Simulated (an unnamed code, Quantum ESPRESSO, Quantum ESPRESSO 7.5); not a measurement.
## Pt(111), 5 layers: capacitance across a vacuum gap

How does the Fermi level of Pt(111), 5 layers move as charge is added against a counter-electrode?

Calculated with Quantum ESPRESSO 7.5; plane-wave DFT, PBE, GBRV ultrasoft pseudopotentials (geometry by the unnamed code with PAW datasets; geometry under PBE).

**What experiment says.**

For Pt (clean (111) face), “Anisotropic work function of elemental crystals” (2019, arxiv:1902.07811) quotes earlier work: work function (clean (111) face) 5.91 eV.

### Step 1. The starting structure

The cell holds 5 atoms: 5 Pt. Cell: a = 2.772 Å, b = 2.772 Å, c = 24.053 Å, α = 90.0°, β = 90.0°, γ = 60.0°. It derives from Pt. Vacuum lies along c.

### Step 2. Geometry from the unnamed code

The geometry comes first, from a plane-wave PAW code, so that the later runs on this slab share one structure.

Contents of input.yaml:

```yaml
crystal:
  lattice:
    - [2.7718585823, 0.0, 0.0]
    - [1.3859292911, 2.4004999479, 0.0]
    - [0.0, 0.0, 24.0528522209]
  atoms:
    - { symbol: Pt, position: [0.6666666667, 0.6666666667, 0.3118133322] }
    - { symbol: Pt, position: [0.0, 0.0, 0.4059066661] }
    - { symbol: Pt, position: [0.3333333333, 0.3333333333, 0.5] }
    - { symbol: Pt, position: [0.6666666667, 0.6666666667, 0.5940933339] }
    - { symbol: Pt, position: [0.0, 0.0, 0.6881866678] }
kpoints:
  mp_grid: { grid: [12, 12, 1] }
hamiltonian:
  xc: pbe
scf:
  occupations: { method: fermi_dirac, width: 0.1 }
  convergence: { dr2_threshold: 1.0e-08 }
efield:
  axis: 3
  dipole_correction: true
  ramp_position: 0.97
  ramp_width: 0.04
relax:
  f_tol: 0.01
  constraints: [{ sites: [0, 1, 2] }]
output:
  write_potential: true
  write_density: true
  volumetric_format: npy
```

On the command line:

```
dft run input.yaml --threads 4 --pin off --max-ram 8192MiB --backend cpu --events-out ev --progress --plain --runs-dir out
```

Numbers of over 12 decimals in the logs are rounded to 6 here.

The program printed:

```text
Engine: dft, aarch64-unknown-linux-gnu
Pseudopotentials: kind: paw
Pseudopotential: Pt, paw, valence charge 18, recommended cutoff 420 eV (normal), Pt.paw
Functional definition: PBE
  parameter kappa = 0.804
  parameter beta = 0.066725
  exchange = pbe_x(kappa = kappa, mu = beta*pi^2/3)
  correlation = pbe_c(beta = beta)
Crystal: 5 atoms, lattice volume = 160.044 Å³
Basis set: ecut = 420 eV, 3153 PW (Γ), exchange–correlation on 40×40×324 points (8 copies of the dense FFT grid, shifted against one another)
Bands: 54, of which v1, the nominal top of the filled ones, is band 45 counted from 1 (44 counted from 0)
Symmetry: 6 space group operations
k-points: 19 of 144 (time reversal used)
Non-local potential: Pt, projectors of the file, l = 0: 3, l = 1: 2, l = 2: 2, l = 3: 1
PAW form: soft (Blöchl's): semilocal exchange-correlation on the pseudo side does not see the compensation charge
PAW one-centre angular grid: Pt, 590 points (default); XC on 64 Gauss nodes
Initial density: superposition of atomic densities (neutral atoms: chi_scale 0, normalization atom), corrected by the library's trained network
Initial wavefunctions: pseudopotential atomic-orbital guess
Functional: x = pbe(κ = 0.804, μ = 0.219515), c = pbe(β = 0.066725)
SCF iter   1: F=—  HF=-62614.010402 eV  |F-HF|=—  |Δ(HF+E_count)|=         —  Δρ=9.74e-3  dr2=1.57e0  ethr=1.77e-3  p=0.000 e·Å  D=4.34e-4 V/Å  ΔV_dip=-0.01 eV  dr2_dipole=5.28e-4  V_vac-E_F(+/−)=5.17/5.18 eV  ⟨swp⟩=8.3  Hψ=4468  notcnv=0  defer=4
efield: sawtooth ramp at fractional position 0.9700 (set: `efield.ramp_position`, or a place that a band, a saddle search or an elastic batch's reference lends), width 0.0400; the density the first Hamiltonian is built on has a dipole p = 0.000 e·Å; the dipole correction subtracts the counter field D = 4.34e-4 V/Å, which shifts the + side's vacuum level by -0.01 eV against the − side's; the planar-averaged density in the ramp window peaks in size at 1.5e-5 e/Å³
preconditioner: auto → LDOS  [metal: Δε(μ)=0.015 eV  Ē_g=7.565 eV  σ=0.100 eV  W_gap=0.04  n_scr=18 (ndim 8)  ℏωp=20.8 eV  f_vac=0.483  D(μ)=9.03/eV (n_scr^D=114)  β→1.0]
SCF iter   2: F=—  HF=-62613.990502 eV  |F-HF|=—  |Δ(HF+E_count)|=   1.99e-2  Δρ=4.78e-3  dr2=1.87e-1  ethr=1.75e-3  p=-0.000 e·Å  D=-1.86e-4 V/Å  ΔV_dip=0.00 eV  dr2_dipole=1.25e-4  V_vac-E_F(+/−)=5.64/5.63 eV  ⟨swp⟩=1.9  Hψ=1248  notcnv=0  defer=9
SCF iter   3: F=—  HF=-62613.989056 eV  |F-HF|=—  |Δ(HF+E_count)|=   1.45e-3  Δρ=2.56e-3  dr2=7.96e-2  ethr=2.07e-4  p=0.000 e·Å  D=2.28e-4 V/Å  ΔV_dip=-0.01 eV  dr2_dipole=6.99e-5  V_vac-E_F(+/−)=5.59/5.59 eV  ⟨swp⟩=2.5  Hψ=1422  notcnv=0  defer=15
SCF iter   4: F=—  HF=-62613.984285 eV  |F-HF|=—  |Δ(HF+E_count)|=   4.77e-3  Δρ=6.10e-4  dr2=2.56e-3  ethr=8.85e-5  p=-0.000 e·Å  D=-2.80e-5 V/Å  ΔV_dip=0.00 eV  dr2_dipole=8.35e-6  V_vac-E_F(+/−)=5.70/5.70 eV  ⟨swp⟩=2.0  Hψ=1375  notcnv=0  defer=15
SCF iter   5: F=—  HF=-62613.984023 eV  |F-HF|=—  |Δ(HF+E_count)|=   2.62e-4  Δρ=2.09e-4  dr2=4.29e-5  ethr=2.84e-6  p=0.000 e·Å  D=1.13e-5 V/Å  ΔV_dip=-0.00 eV  dr2_dipole=7.02e-6  V_vac-E_F(+/−)=5.68/5.68 eV  ⟨swp⟩=2.3  Hψ=1548  notcnv=0  defer=15
SCF iter   6: F=—  HF=-62613.984071 eV  |F-HF|=—  |Δ(HF+E_count)|=   4.84e-5  Δρ=5.02e-5  dr2=1.32e-5  ethr=4.76e-8  p=0.000 e·Å  D=1.85e-5 V/Å  ΔV_dip=-0.00 eV  dr2_dipole=3.59e-6  V_vac-E_F(+/−)=5.67/5.67 eV  ⟨swp⟩=2.8  Hψ=1846  notcnv=0  defer=15
SCF iter   7: F=—  HF=-62613.984073 eV  |F-HF|=—  |Δ(HF+E_count)|=   2.16e-6  Δρ=2.16e-5  dr2=2.77e-6  ethr=1.46e-8  p=0.000 e·Å  D=3.18e-6 V/Å  ΔV_dip=-0.00 eV  dr2_dipole=6.82e-7  V_vac-E_F(+/−)=5.67/5.67 eV  ⟨swp⟩=1.6  Hψ=1129  notcnv=0  defer=15
SCF iter   8: F=—  HF=-62613.984091 eV  |F-HF|=—  |Δ(HF+E_count)|=   1.74e-5  Δρ=9.32e-6  dr2=4.42e-7  ethr=3.08e-9  p=0.000 e·Å  D=3.66e-6 V/Å  ΔV_dip=-0.00 eV  dr2_dipole=1.31e-8  V_vac-E_F(+/−)=5.67/5.67 eV  ⟨swp⟩=1.6  Hψ=1148  notcnv=0  defer=10
SCF iter   9: F=—  HF=-62613.984091 eV  |F-HF|=—  |Δ(HF+E_count)|=   4.88e-8  Δρ=4.96e-6  dr2=1.27e-7  ethr=4.91e-10  p=-0.000 e·Å  D=-1.89e-6 V/Å  ΔV_dip=0.00 eV  dr2_dipole=1.86e-11  V_vac-E_F(+/−)=5.67/5.67 eV  ⟨swp⟩=1.4  Hψ=1158  notcnv=0  defer=10
SCF iter  10: F=—  HF=-62613.984091 eV  |F-HF|=—  |Δ(HF+E_count)|=   3.69e-8  Δρ=2.12e-6  dr2=2.32e-8  ethr=1.41e-10  p=0.000 e·Å  D=6.58e-8 V/Å  ΔV_dip=-0.00 eV  dr2_dipole=1.80e-9  V_vac-E_F(+/−)=5.67/5.67 eV  ⟨swp⟩=2.5  Hψ=1496  notcnv=0  defer=10
SCF iter  11: F=-62613.984091 eV  HF=-62613.984091 eV  |F-HF|=9.53e-10  |Δ(HF+E_count)|=   7.81e-9  Δρ=8.22e-7  dr2=2.98e-9  ethr=1.11e-11  p=-0.000 e·Å  D=-7.64e-7 V/Å  ΔV_dip=0.00 eV  dr2_dipole=3.72e-10  V_vac-E_F(+/−)=5.67/5.67 eV  ⟨swp⟩=10.0  Hψ=7113  notcnv=0
SCF 1 converged in 11 iterations: F = -62613.984091 eV  dr2 = 2.98e-9
  greatest PAW one-centre occupation: 1.000 electrons in one spin orbital (limit 2), on the Pt atom at site 2 (counted from 0), in its partial waves of l = 0
relax step   1: F+E_penalty+E_count = -62613.98409099 eV  Δ(F+E_penalty+E_count) = +0.000e0 eV  max|allowed force component| = 5.461e-1 eV/Å  Δτ_max = 0.0000 Å  (11 SCF iters, accepted)
Initial density: handed on by an earlier stage of this run
Initial wavefunctions: those handed on with the density
iter 1 solved again at ethr=1.03e-3 eV; its pass at ethr=3.10e-3 eV (dr2=9.29e-1 eV) is discarded
SCF iter   1: F=—  HF=-62614.039595 eV  |F-HF|=—  |Δ(HF+E_count)|=         —  Δρ=1.21e-2  dr2=9.81e-1  ethr=1.03e-3  p=-0.000 e·Å  D=-3.26e-7 V/Å  ΔV_dip=0.00 eV  dr2_dipole=5.06e-1  V_vac-E_F(+/−)=5.71/5.71 eV  ⟨swp⟩=1.2  Hψ=3833  notcnv=0  defer=10
efield: sawtooth ramp at fractional position 0.9700 (set: `efield.ramp_position`, or a place that a band, a saddle search or an elastic batch's reference lends), width 0.0400; the density the first Hamiltonian is built on has a dipole p = -0.000 e·Å; the dipole correction subtracts the counter field D = -3.26e-7 V/Å, which shifts the + side's vacuum level by +0.00 eV against the − side's; the planar-averaged density in the ramp window peaks in size at 2.8e-6 e/Å³
preconditioner: auto → LDOS  [metal: Δε(μ)=0.030 eV  Ē_g=7.497 eV  σ=0.100 eV  W_gap=0.08  n_scr=18 (ndim 8)  ℏωp=20.8 eV  f_vac=0.476  D(μ)=9.12/eV (n_scr^D=114)  β→1.0]
SCF iter   2: F=—  HF=-62614.028491 eV  |F-HF|=—  |Δ(HF+E_count)|=   1.11e-2  Δρ=5.51e-3  dr2=1.23e-1  ethr=1.03e-3  p=0.002 e·Å  D=2.52e-3 V/Å  ΔV_dip=-0.06 eV  dr2_dipole=1.01e-2  V_vac-E_F(+/−)=5.62/5.68 eV  ⟨swp⟩=2.3  Hψ=1546  notcnv=0  defer=10
[...]
SCF iter   7: F=—  HF=-62614.012693 eV  |F-HF|=—  |Δ(HF+E_count)|=   8.01e-6  Δρ=3.65e-5  dr2=7.58e-6  ethr=8.40e-8  p=-0.002 e·Å  D=-1.96e-3 V/Å  ΔV_dip=0.05 eV  dr2_dipole=4.66e-8  V_vac-E_F(+/−)=5.72/5.67 eV  ⟨swp⟩=1.7  Hψ=1228  notcnv=0  defer=21
SCF iter   8: F=—  HF=-62614.012699 eV  |F-HF|=—  |Δ(HF+E_count)|=   6.51e-6  Δρ=1.20e-5  dr2=7.23e-7  ethr=8.43e-9  p=-0.002 e·Å  D=-1.95e-3 V/Å  ΔV_dip=0.05 eV  dr2_dipole=4.60e-10  V_vac-E_F(+/−)=5.72/5.67 eV  ⟨swp⟩=1.6  Hψ=1260  notcnv=0  defer=21
SCF iter   9: F=—  HF=-62614.012699 eV  |F-HF|=—  |Δ(HF+E_count)|=   1.71e-7  Δρ=5.28e-6  dr2=1.45e-7  ethr=8.03e-10  p=-0.002 e·Å  D=-1.94e-3 V/Å  ΔV_dip=0.05 eV  dr2_dipole=3.47e-9  V_vac-E_F(+/−)=5.72/5.67 eV  ⟨swp⟩=1.8  Hψ=1254  notcnv=0  defer=21
SCF iter  10: F=—  HF=-62614.012699 eV  |F-HF|=—  |Δ(HF+E_count)|=   1.49e-8  Δρ=2.33e-6  dr2=4.37e-8  ethr=1.61e-10  p=-0.002 e·Å  D=-1.93e-3 V/Å  ΔV_dip=0.05 eV  dr2_dipole=4.83e-14  V_vac-E_F(+/−)=5.72/5.67 eV  ⟨swp⟩=2.2  Hψ=1413  notcnv=0  defer=21
SCF iter  11: F=-62614.012699 eV  HF=-62614.012699 eV  |F-HF|=7.28e-11  |Δ(HF+E_count)|=   5.20e-9  Δρ=1.06e-6  dr2=5.40e-9  ethr=1.11e-11  p=-0.002 e·Å  D=-1.93e-3 V/Å  ΔV_dip=0.05 eV  dr2_dipole=3.35e-12  V_vac-E_F(+/−)=5.72/5.67 eV  ⟨swp⟩=8.7  Hψ=7154  notcnv=0
SCF 3 converged in 11 iterations: F = -62614.012699 eV  dr2 = 5.40e-9
relax step   3: F+E_penalty+E_count = -62614.01269943 eV  Δ(F+E_penalty+E_count) = -8.336e-3 eV  max|allowed force component| = 5.609e-2 eV/Å  Δτ_max = 0.0723 Å  (11 SCF iters, accepted)
SCF iter   1: F=—  HF=-62614.013109 eV  |F-HF|=—  |Δ(HF+E_count)|=         —  Δρ=7.96e-4  dr2=6.27e-3  ethr=9.26e-5  p=-0.002 e·Å  D=-1.93e-3 V/Å  ΔV_dip=0.05 eV  dr2_dipole=3.27e-3  V_vac-E_F(+/−)=5.72/5.68 eV  ⟨swp⟩=2.0  Hψ=1618  notcnv=0  defer=21
efield: sawtooth ramp at fractional position 0.9700 (set: `efield.ramp_position`, or a place that a band, a saddle search or an elastic batch's reference lends), width 0.0400; the density the first Hamiltonian is built on has a dipole p = -0.002 e·Å; the dipole correction subtracts the counter field D = -1.93e-3 V/Å, which shifts the + side's vacuum level by +0.05 eV against the − side's; the planar-averaged density in the ramp window peaks in size at 2.5e-6 e/Å³
preconditioner: auto → LDOS  [metal: Δε(μ)=0.020 eV  Ē_g=7.545 eV  σ=0.100 eV  W_gap=0.05  n_scr=18 (ndim 8)  ℏωp=20.8 eV  f_vac=0.477  D(μ)=9.30/eV (n_scr^D=114)  β→1.0]
SCF iter   2: F=—  HF=-62614.013065 eV  |F-HF|=—  |Δ(HF+E_count)|=   4.43e-5  Δρ=3.25e-4  dr2=7.13e-4  ethr=6.96e-6  p=-0.001 e·Å  D=-1.68e-3 V/Å  ΔV_dip=0.04 eV  dr2_dipole=2.11e-4  V_vac-E_F(+/−)=5.71/5.67 eV  ⟨swp⟩=2.0  Hψ=1356  notcnv=0  defer=21
SCF iter   3: F=—  HF=-62614.013007 eV  |F-HF|=—  |Δ(HF+E_count)|=   5.74e-5  Δρ=2.37e-4  dr2=2.67e-4  ethr=7.92e-7  p=-0.002 e·Å  D=-2.44e-3 V/Å  ΔV_dip=0.06 eV  dr2_dipole=3.14e-6  V_vac-E_F(+/−)=5.73/5.67 eV  ⟨swp⟩=2.7  Hψ=1708  notcnv=0  defer=21
SCF iter   4: F=—  HF=-62614.012968 eV  |F-HF|=—  |Δ(HF+E_count)|=   3.87e-5  Δρ=5.25e-5  dr2=2.05e-5  ethr=2.96e-7  p=-0.002 e·Å  D=-2.13e-3 V/Å  ΔV_dip=0.05 eV  dr2_dipole=1.89e-8  V_vac-E_F(+/−)=5.72/5.67 eV  ⟨swp⟩=2.2  Hψ=1513  notcnv=0  defer=21
SCF iter   5: F=—  HF=-62614.012975 eV  |F-HF|=—  |Δ(HF+E_count)|=   6.70e-6  Δρ=2.74e-5  dr2=8.13e-6  ethr=2.28e-8  p=-0.002 e·Å  D=-2.14e-3 V/Å  ΔV_dip=0.05 eV  dr2_dipole=6.15e-8  V_vac-E_F(+/−)=5.72/5.67 eV  ⟨swp⟩=2.1  Hψ=1429  notcnv=0  defer=21
SCF iter   6: F=—  HF=-62614.012969 eV  |F-HF|=—  |Δ(HF+E_count)|=   5.85e-6  Δρ=1.27e-5  dr2=1.56e-6  ethr=9.04e-9  p=-0.002 e·Å  D=-2.14e-3 V/Å  ΔV_dip=0.05 eV  dr2_dipole=2.99e-8  V_vac-E_F(+/−)=5.72/5.67 eV  ⟨swp⟩=1.3  Hψ=1066  notcnv=0  defer=21
SCF iter   7: F=—  HF=-62614.012969 eV  |F-HF|=—  |Δ(HF+E_count)|=   1.48e-8  Δρ=4.91e-6  dr2=1.53e-7  ethr=1.73e-9  p=-0.002 e·Å  D=-2.15e-3 V/Å  ΔV_dip=0.05 eV  dr2_dipole=2.44e-9  V_vac-E_F(+/−)=5.72/5.67 eV  ⟨swp⟩=1.4  Hψ=1067  notcnv=0  defer=21
SCF iter   8: F=—  HF=-62614.012969 eV  |F-HF|=—  |Δ(HF+E_count)|=   3.21e-8  Δρ=1.50e-6  dr2=1.13e-8  ethr=1.70e-10  p=-0.002 e·Å  D=-2.15e-3 V/Å  ΔV_dip=0.05 eV  dr2_dipole=4.73e-11  V_vac-E_F(+/−)=5.72/5.67 eV  ⟨swp⟩=1.7  Hψ=1189  notcnv=0  defer=21
SCF iter   9: F=-62614.012969 eV  HF=-62614.012969 eV  |F-HF|=1.14e-9  |Δ(HF+E_count)|=   1.06e-8  Δρ=5.75e-7  dr2=2.41e-9  ethr=1.11e-11  p=-0.002 e·Å  D=-2.15e-3 V/Å  ΔV_dip=0.05 eV  dr2_dipole=1.41e-10  V_vac-E_F(+/−)=5.72/5.67 eV  ⟨swp⟩=9.2  Hψ=6656  notcnv=0
SCF 4 converged in 9 iterations: F = -62614.012969 eV  dr2 = 2.41e-9
relax step   4: F+E_penalty+E_count = -62614.01296938 eV  Δ(F+E_penalty+E_count) = -2.699e-4 eV  max|allowed force component| = 1.196e-3 eV/Å  Δτ_max = 0.0112 Å  (9 SCF iters, accepted)
NSCF: frozen V_eff on 19 k-points
the band table was solved once a step of the walk had ended and its energy, with any forces and stress, was formed, with the checks that follow a solve (5103 applications of the Hamiltonian). They found nothing against the state; the energy, forces and stress were not computed again (output.eigenvalues in the input reference)
SCF converged after 9 iterations
Free energy (F): -62614.012969 eV
Harris-Foulkes:  -62614.012969 eV  (|F-HF|=1.14e-9)
Internal energy: -62613.719666 eV  (E = F + TS)
E sigma→0 (E₀):  -62613.866318 eV
Entropy (-TS):   -0.293303 eV (-58.661 meV/atom)
Fermi energy:    7.962950 eV
Dipole field:    D = -0.002167 V/Å  (p = -0.001917 e·Å, saw-weighted, corrected)
Work function:   Φ+ = 5.7246 eV   Φ− = 5.6724 eV
Levels:          The Fermi level and band energies are counted from a zero that moves with the ramp; work functions are not
--- Per-component energies (eV) ---
  E_band       = -2004.537016
  E_kinetic    = 3185.131526
  E_local      = -131263.759592  (includes V_loc(G=0)·N_el)
  E_nonlocal   = 1000.083752
  E_hartree    = 64013.900233
  E_xc         = -1306.715395
  E_vxc        = -1511.107226  (∫ρ·V_xc dr)
  E_paw        = -47270.134296  (= ΣΔE_a)
  E_vpaw       = -1442.733244  (= ΣTr[D̂ρ^β])
  E_aug_tail   = 0.001014  (compensation charges beyond the density's cutoff)
  E_efield     = 0.000002  (sawtooth field / dipole correction)
  E_vefield    = 0.054003  (∫n·V_field dr)
  E_ewald      = 49027.773090
  E_smearing   = -0.293303  (= −TS)
  E_closure    = -0.000000  (closes the sum)
  Σ components = -62614.012969   (vs F -62614.012969, Δ=0.00e0)
--- Forces (eV/Å), atoms counted from 1 ---
  atom   1  Pt     0.00000000    -0.00000000    -0.53839608
  atom   2  Pt    -0.00000000     0.00000000     0.22030014
  atom   3  Pt    -0.00000000     0.00000000     0.32019446
  atom   4  Pt     0.00000000    -0.00000000    -0.00089950
  atom   5  Pt    -0.00000000    -0.00000000    -0.00119618
  max |Σ_I F_I| component: 2.83e-6 eV/Å
--- Band table (eV; the first three rows and the last of 19) ---
  k-point 0: bands = [... 41 lower, 6.5597, 6.5597, 7.0358, 7.0358, 7.6506, 7.6506, 7.7569, 7.9435, ... 5 higher]
  k-point 1: bands = [... 41 lower, 6.5758, 6.5818, 6.8012, 7.0207, 7.0316, 7.5709, 7.6503, 7.9558, ... 5 higher]
  k-point 2: bands = [... 41 lower, 6.0795, 6.3556, 6.5650, 7.0196, 7.0577, 7.6417, 7.9849, 8.2321, ... 5 higher]
  k-point 18: bands = [... 41 lower, 7.4153, 7.6217, 7.7274, 7.7342, 12.7212, 12.7390, 12.8179, 13.4960, ... 5 higher]
--- Relaxed structure (4 steps of the walk, 4 accepted, 0 SCFs on fresh bases) ---
  F+E_penalty+E_count = -62614.01296938 eV   max|allowed force component| = 1.196e-3 eV/Å
  atoms:
    - { symbol: Pt, position: [0.666667, 0.666667, 0.3118133322] }
    - { symbol: Pt, position: [0.0, 0.0, 0.4059066661] }
    - { symbol: Pt, position: [0.333333, 0.333333, 0.5] }
    - { symbol: Pt, position: [0.666667, 0.666667, 0.596170] }
    - { symbol: Pt, position: [-4.265178320560136e-18, 2.7769925163177536e-18, 0.693669] }
```

It took 18 s on 4 threads of Arm Neoverse V2, shared host; peak memory 0.51 GiB; 67 s of CPU time.

Step by step:

| step | energy less that of the first step (eV) | largest force component (eV/Å) |
| --- | --- | --- |
| 1 | 0.0000 | 0.5461 |
| 2 | -0.0203 | 0.2911 |
| 3 | -0.0286 | 0.0561 |
| 4 | -0.0289 | 0.0012 |

Forces are held to the 6 operations that the run works with; a distortion that breaks them can't arise in this run.

The atoms that moved most (Å):

| atom | dx | dy | dz | length |
| --- | --- | --- | --- | --- |
| Pt5 | 0.000 | 0.000 | 0.132 | 0.132 |
| Pt4 | 0.000 | 0.000 | 0.050 | 0.050 |

Final coordinates:

```xyz
5
Lattice="2.7719 0.0000 0.0000 1.3859 2.4005 0.0000 0.0000 0.0000 24.0529" Properties=species:S:1:pos:R:3
Pt    2.7719    1.6003    7.5000
Pt    0.0000    0.0000    9.7632
Pt    1.3859    0.8002   12.0264
Pt    2.7719    1.6003   14.3396
Pt    0.0000    0.0000   16.6847
```

The relaxation lowers the energy by 6 meV an atom. Held were the atoms numbered 1, 2 and 3; the forces quoted are those on the free ones.

This step gave:

| Item | Value |
| --- | --- |
| free energy | -62614.0130 eV |
| energy at zero smearing | -62613.8663 eV |
| smearing term TS | 0.2933 eV |
| Fermi energy | 7.963 eV |
| symmetry operations | 6 |
| work function of the upper face | 5.725 eV |
| work function of the lower face | 5.672 eV |
| dipole along the normal | -0.001917 e·Å |

(Part 1 of 6 ends here.)

[Logs are printed without paths, hosts, clocks, repeated set-up lines and the standing remarks that a program may print on its own settings, such as how far it seeks lower states.]

[Hosts, paths, dates, database ids (printed as entryN), source tags and the programs' standing remarks are cut or masked in the printed files.]

[Maps of the electrostatic potential energy from the unnamed code leave out the sawtooth potential of an applied field or a dipole correction, so their vacuum need not be flat; planar profiles and work functions include it.]
